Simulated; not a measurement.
# Sharvin conductance of Rh (Fm-3m)

Wanted: the ballistic conductance of Rh (Fm-3m) along low-index directions, as a figure of merit for narrow wires.

Calculated with an electronic-structure code; plane-wave DFT, PBE, PAW files; ballistic transport by layer matching (Landauer), zero bias.

## (1) Starting point

The structure is cubic, space group Fm-3m (No. 225). The conventional cell has a = 3.803 Å, b = 3.803 Å, c = 3.803 Å, α = 90.00°, β = 90.00°, γ = 90.00°. Nearest to Rh lie 12 Rh at 2.69 Å.

## (2) The bulk crystal

A single point of the primitive cell comes first: the pressure and the density of states show where the cell and the Fermi level stand, and the states by energy give velocity sums over the whole Fermi surface.

Contents of input.yaml:

```yaml
crystal:
  lattice:
    - [0.0, 1.90155, 1.90155]
    - [1.90155, 0.0, 1.90155]
    - [1.90155, 1.90155, 0.0]
  atoms:
    - { symbol: Rh, position: [0.0, 0.0, 0.0] }
hamiltonian:
  xc: pbe
scf:
  occupations: { method: fermi_dirac, width: 0.05 }
kpoints:
  mp_grid: { grid: [18, 18, 18] }
output:
  states_by_energy: { minimum_broadening: 0.025 }
  dos: { projected: false, e_range: [-8, 6], de: 0.05 }
  forces: true
  stress: true
```

Started as:

```
dft run input.yaml --threads 4 --pin off --max-ram 15360MiB --backend cpu --events-out ev --progress --plain --runs-dir out
```

Numbers of over 12 decimals in the logs are rounded to 6 here.

The log of the run:

```text
Engine: dft, aarch64-unknown-linux-gnu
Pseudopotentials: kind: paw
Pseudopotential: Rh, paw, valence charge 17, recommended cutoff 420 eV (normal), Rh.paw
Functional definition: PBE
  parameter kappa = 0.804
  parameter beta = 0.066725
  exchange = pbe_x(kappa = kappa, mu = beta*pi^2/3)
  correlation = pbe_c(beta = beta)
Crystal: 1 atoms, lattice volume = 13.752 Å³
Basis set: ecut = 420 eV, 283 PW (Γ), exchange–correlation on 36×36×36 points (8 copies of the dense FFT grid, shifted against one another)
Bands: 13, of which v1, the nominal top of the filled ones, is band 9 counted from 1 (8 counted from 0)
Symmetry: 48 space group operations
Space group: Fm-3m (ITA 225), of the structure as read, at distance tolerance 2.4e-5 Å
k-points: 195 of 5832
Non-local potential: Rh, projectors of the file, l = 0: 3, l = 1: 2, l = 2: 2, l = 3: 1
PAW form: soft (Blöchl's): semilocal exchange-correlation on the pseudo side does not see the compensation charge
PAW one-centre angular grid: Rh, 590 points (default); XC on 64 Gauss nodes
Initial density: superposition of atomic densities (neutral atoms: chi_scale 0, normalization atom), corrected by the library's trained network
Initial wavefunctions: pseudopotential atomic-orbital guess
Functional: x = pbe(κ = 0.804, μ = 0.219515), c = pbe(β = 0.066725)
SCF iter   1: F=—  HF=-6402.889058 eV  |F-HF|=—  |Δ(HF+E_count)|=         —  Δρ=2.74e-3  dr2=2.65e-4  ethr=1.77e-3  ⟨swp⟩=5.2  Hψ=14245  notcnv=0
preconditioner: auto → none  [metal: Δε(μ)=0.004 eV  Ē_g=14.004 eV  σ=0.050 eV  W_gap=0.02  n_scr=0 (ndim 8)  ℏωp=30.0 eV  f_vac=0.000  D(μ)=1.36/eV (n_scr^D=14)]
SCF iter   2: F=—  HF=-6402.889166 eV  |F-HF|=—  |Δ(HF+E_count)|=   1.09e-4  Δρ=1.41e-3  dr2=5.55e-5  ethr=1.56e-6  ⟨swp⟩=2.8  Hψ=5897  notcnv=0
SCF iter   3: F=—  HF=-6402.889197 eV  |F-HF|=—  |Δ(HF+E_count)|=   3.13e-5  Δρ=6.60e-4  dr2=1.22e-5  ethr=3.26e-7  ⟨swp⟩=2.0  Hψ=3453  notcnv=0
SCF iter   4: F=—  HF=-6402.889211 eV  |F-HF|=—  |Δ(HF+E_count)|=   1.32e-5  Δρ=6.83e-5  dr2=2.44e-7  ethr=7.16e-8  ⟨swp⟩=2.4  Hψ=3782  notcnv=0
iter 5 did not close the SCF: its close was put off for the readings that it lacked (scf_convergence_deferred on its scf_iter line)
SCF iter   5: F=-6402.889211 eV  HF=-6402.889211 eV  |F-HF|=1.42e-9  |Δ(HF+E_count)|=   5.24e-8  Δρ=1.19e-5  dr2=4.73e-9  ethr=1.43e-9  ⟨swp⟩=2.4  Hψ=3787  notcnv=0
SCF iter   6: F=-6402.889211 eV  HF=-6402.889211 eV  |F-HF|=1.26e-10  |Δ(HF+E_count)|=  9.20e-10  Δρ=1.83e-6  dr2=2.31e-10  ethr=2.78e-11  ⟨swp⟩=1.2  Hψ=7528  notcnv=0
SCF 1 converged in 6 iterations: F = -6402.889211 eV  dr2 = 2.31e-10
  greatest PAW one-centre occupation: 1.000 electrons in one spin orbital (limit 2), on the Rh atom at site 0 (counted from 0), in its partial waves of l = 0
NSCF: frozen V_eff on 8 k-points
SCF converged after 6 iterations
Free energy (F): -6402.889211 eV
Harris-Foulkes:  -6402.889211 eV  (|F-HF|=1.26e-10)
Internal energy: -6402.878132 eV  (E = F + TS)
E sigma→0 (E₀):  -6402.883671 eV
Entropy (-TS):   -0.011079 eV (-11.079 meV/atom)
Fermi energy:    22.390203 eV
--- Per-component energies (eV) ---
  E_band       = -85.332406
  E_kinetic    = 573.518838
  E_local      = -1563.462982  (includes V_loc(G=0)·N_el)
  E_nonlocal   = 354.493098
  E_hartree    = 549.958666
  E_xc         = -222.056329
  E_vxc        = -278.787130  (∫ρ·V_xc dr)
  E_paw        = -3586.864513  (= ΣΔE_a)
  E_vpaw       = -271.012874  (= ΣTr[D̂ρ^β])
  E_aug_tail   = 0.000848  (compensation charges beyond the density's cutoff)
  E_ewald      = -2508.465759
  E_smearing   = -0.011079  (= −TS)
  E_closure    = 0.000000  (closes the sum)
  Σ components = -6402.889211   (vs F -6402.889211, Δ=0.00e0)
--- Forces (eV/Å), atoms counted from 1 ---
  atom   1  Rh     0.00000000     0.00000000     0.00000000
  max |Σ_I F_I| component: 6.57e-32 eV/Å
--- Stress (GPa, compression-positive) ---
        5.776516       0.000000      -0.000000
       -0.000000       5.776516      -0.000000
        0.000000      -0.000000       5.776516
  P = ⅓ Tr σ = 5.7765 GPa (57.765 kbar)
--- Band table (eV; the first three rows and the last of 195) ---
  k-point 0: bands = [... 5 lower, 19.3044, 19.3044, 19.3044, 21.3895, 21.3895, 38.1891, 43.5217, 43.5217]
  k-point 1: bands = [... 5 lower, 19.2491, 19.3535, 19.3535, 21.3620, 21.3620, 38.3676, 42.8670, 43.7032]
  k-point 2: bands = [... 5 lower, 19.1109, 19.4817, 19.4817, 21.3031, 21.3031, 38.8456, 41.4766, 44.2260]
  k-point 194: bands = [... 5 lower, 18.1455, 19.0660, 21.2495, 23.3753, 31.2432, 32.7278, 33.6400, 35.0427]
```

Elapsed: 49 s, on 4 threads of Arm Neoverse V1, shared host; peak memory 1 GiB.

In the SCF lines HF is the Harris–Foulkes energy and dr2 the Hartree energy of the density residual, in eV; the loop may stop once dr2 is under the threshold and the program's other checks hold. Hψ counts applications of the Hamiltonian.

Numbers from this step:

```yaml
free_energy: -6402.8892 eV
energy_at_zero_smearing: -6402.8837 eV
fermi_energy: 22.39 eV
pressure: 5.777 GPa
```

The density of states has structure finer than the step of the table below, so its rows give means over 0.5 eV, whole bins alone (the curve runs from -8 to 6 eV). Peaks (eV: height): -5.30: 2.36, -4.15: 1.49, -2.70: 2.81, -2.10: 1.68, -1.20: 1.76, 0.45: 2.34.

Cut short of the highest computed levels, where the bands run out. Table of density of states by energy, zero at the Fermi level; means over each step:

energy (eV), density of states (states/eV a cell) and a bar:
```
     -7.5       0.04 
     -7.0       0.08 #
     -6.5       0.12 #
     -6.0       0.72 ###########
     -5.5       1.79 ############################
     -5.0       1.70 ###########################
     -4.5       1.18 ##################
     -4.0       1.31 ####################
     -3.5       1.35 #####################
     -3.0       1.91 ##############################
     -2.5       1.78 ############################
     -2.0       1.34 #####################
     -1.5       1.45 #######################
     -1.0       1.42 ######################
     -0.5       1.20 ###################
      0.0       1.33 #####################
      0.5       1.87 #############################
      1.0       0.51 ########
      1.5       0.23 ###
      2.0       0.23 ###
      2.5       0.24 ###
      3.0       0.24 ###
      3.5       0.25 ###
      4.0       0.25 ###
      4.5       0.24 ###
      5.0       0.23 ###
      5.5       0.21 ###
```

The pressure of 5.8 GPa shows that this functional would expand the cell, by an amount that the stiffness sets; the lattice is kept as given.

## (3) Current along the normal of (100)

The cell is set up so that its first two vectors span the (100) plane. A perfect crystal passes every channel, so the count of right-moving states at the Fermi level is the result. The mesh across the current, 30×30, is finer than the density's, because channels open and close sharply across the zone. Energies from -0.27 to 0.27 eV in steps of 0.036 eV cover the slope of the Fermi function at 300 K, so the program can form a conductance.

System of this step: Rh. Symmetry: Fm-3m, No. 225, cubic system. Conventional cell: a = 3.803 Å, b = 3.803 Å, c = 3.803 Å, α = 90.00°, β = 90.00°, γ = 90.00°. Rh has 12 Rh at 2.69 Å nearest. built on the (1 0 0) plane.

Contents of input.yaml:

```yaml
crystal:
  lattice:
    - [2.6891977995, 0.0, 0.0]
    - [0.0, 2.6891977995, 0.0]
    - [0.0, 0.0, 3.8031]
  atoms:
    - { symbol: Rh, position: [0.0, 0.0, 0.0] }
    - { symbol: Rh, position: [0.5, 0.5, 0.5] }
hamiltonian:
  xc: pbe
scf:
  occupations: { method: fermi_dirac, width: 0.05 }
kpoints:
  mp_grid: { grid: [15, 15, 10] }
output:
  transmission:
    leads: [[0, 0]]
    kmesh: [30, 30]
    e_range: [-0.27, 0.27]
    de: 0.036
```

The log of the run:

```text
[...]
Crystal: 2 atoms, lattice volume = 27.503 Å³
Basis set: ecut = 420 eV, 537 PW (Γ)
Bands: 21, of which v1, the nominal top of the filled ones, is band 17 counted from 1 (16 counted from 0)
Symmetry: 32 space group operations
[...]
k-points: 216 of 2250
[...]
SCF iter   1: F=—  HF=-12805.776737 eV  |F-HF|=—  |Δ(HF+E_count)|=         —  Δρ=2.85e-3  dr2=5.57e-4  ethr=1.77e-3  ⟨swp⟩=4.9  Hψ=17960  notcnv=0
[...]
SCF iter   6: F=-12805.778608 eV  HF=-12805.778608 eV  |F-HF|=1.95e-8  |Δ(HF+E_count)|=   5.61e-8  Δρ=1.10e-5  dr2=2.67e-8  ethr=2.94e-10  ⟨swp⟩=2.0  Hψ=9207  notcnv=0
SCF 1 converged in 6 iterations: F = -12805.778608 eV  dr2 = 2.67e-8
[...]
transmission: 98 of 952 steps passed
transmission: 196 of 952 steps passed
[...]
transmission: 952 of 952 steps passed
SCF converged after 6 iterations
Free energy (F): -12805.778608 eV
[...]
Internal energy: -12805.756678 eV  (E = F + TS)
E sigma→0 (E₀):  -12805.767643 eV
Entropy (-TS):   -0.021930 eV (-10.965 meV/atom)
Fermi energy:    22.388102 eV
[...]
--- Band table (eV; the first three rows and the last of 216) ---
  k-point 0: bands = [... 13 lower, 19.3049, 21.3894, 21.3902, 22.9242, 23.3726, 23.3726, 25.6498, 34.6366]
  k-point 1: bands = [... 13 lower, 19.3739, 21.2938, 21.4240, 22.8823, 23.2138, 23.2138, 25.1095, 35.2818]
  k-point 2: bands = [... 13 lower, 19.5792, 21.0301, 21.5231, 22.7620, 22.7861, 22.7861, 23.8556, 36.8030]
  k-point 215: bands = [... 13 lower, 18.5880, 21.1846, 21.1846, 23.2976, 23.2976, 31.3785, 31.3785, 32.1287]
--- Transmission ---
  basis      : 69 plane waves across, 7 finite elements along
  points     : 136, standing for a mesh of 30 x 30
  filling    : by the input's occupations and mesh, since the crystals that have channels conduct as metals do. If one of these is a semiconductor, that mesh has misplaced its level
  energies   : 16 from -0.270000 to 0.270000 eV about the Fermi level, 0.036000 eV apart; the leads are filled to 0.000000 eV, and channels, transmission and decay are at 0.018000 eV
  crystal 0  : Rh2, at the sites [0, 0], period 3.8031 Å: whole cells are its period
    offset         : up to 0.0000 Å between an atom of the period and one for which it stands
    filled         : 3.6 meV over the level at which it is neutral
    channels       : 2.226667e0 a spin
    conductance    : 2.3383e15 S/m² at 300 K; may be off by some 0.0 % by where its bands' edges are placed, 3.8 % from the k-mesh, 0.2 % from the distance to neutral
    slowest decay  : 0.0055 /Å at (0.4333, 0.3000)
```

Elapsed: 62 s, on 4 threads; peak memory 0.36 GiB; 2.2 min of CPU time.

This step gave:

```yaml
free_energy: -12805.7786 eV
energy_at_zero_smearing: -12805.7676 eV
cell_area: 7.232 Å²
ballistic_conductance_of_the_lead: 2.34e15 S/m²
estimated_errors_of_the_lead_s_conductance: 0, 3.8, 0.2 % (band edges, k-mesh, distance from neutral)
lead_conductance_per_cell: 2.182 G₀
```

Per spin. Table of open channels, zone mean, lead by energy, zero at the Fermi level:

```csv
energy (eV),"open channels, zone mean, lead"
-0.270,2.10
-0.234,2.14
-0.198,2.17
-0.162,2.20
-0.126,2.19
-0.090,2.14
-0.054,2.11
-0.018,2.15
0.018,2.23
0.054,2.23
0.090,2.32
0.126,2.31
0.162,2.35
0.198,2.37
0.234,2.39
0.270,2.38
```

Open channels over k1 and k2. At -0.0180 eV from the Fermi level (the log's summary may quote the solved energy on the other side of it).

Ten even steps from '0' (0.00) to '9' (4.00), each cell a mean:
```
999754202245558985554220245799
987752155223555755532255125778
555544577666685558666677544555
442152333333668886633333325124
102472444444455555444444427420
022672444444444544444444427622
432272444444444444444444427223
444272444444466666444444427244
444477444445777777754444477444
774478444447789998774444487447
998449444447799999774444494489
884469444447799999774444496448
444487444446778887764444478444
444273444444577777544444437244
442272444444444444444444427224
122572444444444444444444427522
002672444444444444444444427620
432062333333556665533333326023
444444555555796669755555544444
977742066223554545532266024777
998743212234447974443221234789
999944400444449994444400444999
```
Columns: k1 (b1) from -0.5 to 0.467; rows upwards: k2 (b2) from -0.5 to 0.467.

K parallel (0, 0); listed up to 1.5 Å⁻¹. The Im kz of the slowest decaying states by energy, zero at the Fermi level:

```csv
energy (eV),decay 1 (Å⁻¹),decay 2 (Å⁻¹)
-0.270,0.427,0.737
-0.234,0.437,0.740
-0.198,0.446,0.743
-0.162,0.455,0.746
-0.126,0.463,0.749
-0.090,0.472,0.751
-0.054,0.480,0.754
-0.018,0.488,0.757
0.018,0.496,0.759
0.054,0.504,0.762
0.090,0.511,0.764
0.126,0.519,0.767
0.162,0.526,0.769
0.198,0.533,0.771
0.234,0.540,0.774
0.270,0.547,0.776
```

The program's largest error estimate for it is 3.8 %, from the k-mesh.

By hand: G/A = G0 N/A = 7.748×10⁻⁵ S × 2.182 / 7.232×10⁻²⁰ m² = 2.34×10¹⁵ S/m², with N the thermal mean of the channels per spin.

## (4) Current along the normal of (110)

The cell is set up so that its first two vectors span the (110) plane. A perfect crystal passes every channel, so the count of right-moving states at the Fermi level is the result.

System of this step: Rh. The structure is cubic, space group Fm-3m (No. 225). Conventional cell: a = 3.803 Å, b = 3.803 Å, c = 3.803 Å, α = 90.00°, β = 90.00°, γ = 90.00°. Rh has 12 Rh at 2.69 Å nearest. built on the (1 1 0) plane.

Contents of input.yaml:

```yaml
crystal:
  lattice:
    - [2.6891977995, 0.0, 0.0]
    - [0.0, 3.8031, 0.0]
    - [0.0, 0.0, 5.3783955991]
  atoms:
    - { symbol: Rh, position: [0.0, 0.0, 0.0] }
    - { symbol: Rh, position: [0.5, 0.5, 0.25] }
    - { symbol: Rh, position: [0.0, 0.0, 0.5] }
    - { symbol: Rh, position: [0.5, 0.5, 0.75] }
hamiltonian:
  xc: pbe
scf:
  occupations: { method: fermi_dirac, width: 0.05 }
kpoints:
  mp_grid: { grid: [15, 10, 8] }
output:
  transmission:
    leads: [[0, 0]]
    kmesh: [30, 22]
    e_range: [-0.27, 0.27]
    de: 0.036
```

The log of the run:

```text
[...]
Crystal: 4 atoms, lattice volume = 55.006 Å³
Basis set: ecut = 420 eV, 1065 PW (Γ)
Bands: 41, of which v1, the nominal top of the filled ones, is band 34 counted from 1 (33 counted from 0)
Symmetry: 32 space group operations
[...]
k-points: 240 of 1200
[...]
SCF iter   1: F=—  HF=-25611.552618 eV  |F-HF|=—  |Δ(HF+E_count)|=         —  Δρ=3.02e-3  dr2=1.39e-3  ethr=1.77e-3  ⟨swp⟩=5.7  Hψ=32720  notcnv=0  defer=18
[...]
SCF iter   6: F=-25611.556269 eV  HF=-25611.556269 eV  |F-HF|=4.33e-10  |Δ(HF+E_count)|=   4.66e-8  Δρ=4.75e-6  dr2=4.10e-9  ethr=1.47e-10  ⟨swp⟩=3.0  Hψ=20345  notcnv=0
SCF 1 converged in 6 iterations: F = -25611.556269 eV  dr2 = 4.10e-9
[...]
transmission: 220 of 2112 steps passed
transmission: 429 of 2112 steps passed
[...]
transmission: 2112 of 2112 steps passed
SCF converged after 6 iterations
Free energy (F): -25611.556269 eV
[...]
Internal energy: -25611.511370 eV  (E = F + TS)
E sigma→0 (E₀):  -25611.533819 eV
Entropy (-TS):   -0.044898 eV (-11.225 meV/atom)
Fermi energy:    22.381959 eV
[...]
--- Band table (eV; the first three rows and the last of 240) ---
  k-point 0: bands = [... 30 lower, 21.2908, 21.2908, 21.3906, 21.3916, 22.9247, 23.3723, 23.3763, 25.4521, ... 3 higher]
  k-point 1: bands = [... 30 lower, 20.8932, 21.3412, 21.3939, 21.6924, 22.8200, 22.8809, 23.3322, 24.2749, ... 3 higher]
  k-point 2: bands = [... 30 lower, 20.9150, 21.2043, 21.4180, 21.9943, 22.0816, 22.5340, 23.2133, 23.2424, ... 3 higher]
  k-point 239: bands = [... 30 lower, 20.3899, 20.3899, 22.7123, 22.7123, 22.7123, 22.7123, 27.6744, 27.6744, ... 3 higher]
--- Transmission ---
  basis      : 89 plane waves across, 11 finite elements along
  points     : 192, standing for a mesh of 30 x 22
[...]
crystal 0  : Rh4, at the sites [0, 0], period 5.3784 Å: whole cells are its period
[...]
filled         : 3.2 meV under the level at which it is neutral
    channels       : 3.051515e0 a spin
[...]
slowest decay  : 0.0367 /Å at (0.4333, 0.4091)
```

It took 9.7 min on 4 threads; peak memory 0.6 GiB.

Numbers from this step:

- free energy: -25611.5563 eV
- energy at zero smearing: -25611.5338 eV
- Fermi energy: 22.38 eV
- cell area: 10.23 Å²
- ballistic conductance of the lead: 2.30e15 S/m²
- estimated errors of the lead's conductance: 0, 3.3, 0.1 % (band edges, k-mesh, distance from neutral)
- lead conductance per cell: 3.034 G₀

Per spin. The open channels, zone mean, lead by energy, zero at the Fermi level:

```csv
energy (eV),"open channels, zone mean, lead"
-0.270,2.88
-0.234,2.92
-0.198,2.98
-0.162,3.00
-0.126,3.01
-0.090,2.98
-0.054,2.96
-0.018,3.05
0.018,3.05
0.054,3.08
0.090,3.14
0.126,3.18
0.162,3.15
0.198,3.20
0.234,3.22
0.270,3.33
```

Open channels over k1 and k2. At -0.0180 eV from the Fermi level (the log's summary may quote the solved energy on the other side of it).

Values, 12 rows by 16 columns, each cell a mean:
```
0.84 0.33 3.47 3.76 3.71 4.00 3.68 3.55 4.37 3.51 3.93 3.85 3.76 3.85 1.64 0.55
0.00 0.15 3.32 3.95 4.00 4.00 3.99 3.23 2.88 3.86 4.00 4.00 3.98 3.92 1.65 0.00
0.80 0.91 2.52 2.36 3.16 3.45 3.78 3.81 3.73 3.98 3.53 3.45 2.65 2.45 1.79 0.96
3.45 2.98 1.79 1.85 2.00 2.00 3.07 3.75 4.00 3.64 2.24 2.00 2.00 1.60 2.38 3.33
5.27 4.84 3.47 1.84 2.00 2.16 3.14 4.00 4.00 3.60 2.76 2.00 2.00 1.93 4.47 5.27
6.00 6.00 4.70 2.89 2.00 2.13 3.07 4.00 4.00 3.60 2.67 2.00 2.22 3.60 5.64 6.00
6.00 5.64 3.99 2.02 2.00 2.19 3.25 4.00 4.00 3.60 2.91 2.00 2.00 2.44 5.08 6.00
4.18 3.96 2.18 1.80 2.00 2.02 2.91 3.83 4.00 3.55 2.28 2.00 2.00 1.54 3.24 4.18
1.95 1.51 2.19 1.96 2.40 2.55 3.41 3.92 4.00 3.90 2.74 2.55 2.15 1.99 1.88 1.84
0.13 0.49 2.96 3.45 3.85 4.00 4.00 3.32 3.02 3.92 4.00 4.00 3.60 3.42 1.73 0.27
0.14 0.05 3.47 3.71 3.95 4.00 3.92 3.26 3.48 3.61 3.99 3.98 3.87 3.82 1.61 0.09
1.79 1.22 3.76 4.00 3.76 3.42 3.76 4.58 5.58 3.89 3.58 3.66 3.88 4.00 2.79 1.04
```
Columns: k1 (b1) from -0.5 to 0.467; rows upwards: k2 (b2) from -0.5 to 0.455.

K parallel (0, 0); listed up to 1.5 Å⁻¹. Im kz of the slowest decaying states against energy, zero at the Fermi level:

```csv
energy (eV),decay 1 (Å⁻¹),decay 2 (Å⁻¹),decay 3 (Å⁻¹),decay 4 (Å⁻¹)
-0.270,0.490,0.581,0.740,1.10
-0.234,0.500,0.583,0.742,1.10
-0.198,0.509,0.584,0.744,1.11
-0.162,0.518,0.586,0.747,1.11
-0.126,0.527,0.587,0.749,1.11
-0.090,0.535,0.589,0.751,1.12
-0.054,0.543,0.590,0.753,1.12
-0.018,0.551,0.591,0.755,1.13
0.018,0.558,0.593,0.757,1.13
0.054,0.566,0.594,0.759,1.13
0.090,0.573,0.595,0.761,1.14
0.126,0.579,0.597,0.763,1.14
0.162,0.586,0.598,0.765,1.14
0.198,0.593,0.599,0.767,1.14
0.234,0.599,0.601,0.769,1.15
0.270,0.602,0.605,0.771,1.15
```

The ballistic conductance of the lead is 2.3e15 S/m², 1.7 % under the 2.3e15 S/m² of the last finished run, within the error estimates, leads' steps apart, of 3.8 and 3.3 %.

(Part 1 of 2 ends here.)

[Logs are printed without paths, hosts, clocks, repeated set-up lines and the standing remarks that a program may print on its own settings, such as how far it seeks lower states.]

[Hosts, paths, dates, database ids (printed as entryN), source tags and the programs' standing remarks are cut or masked in the printed files.]
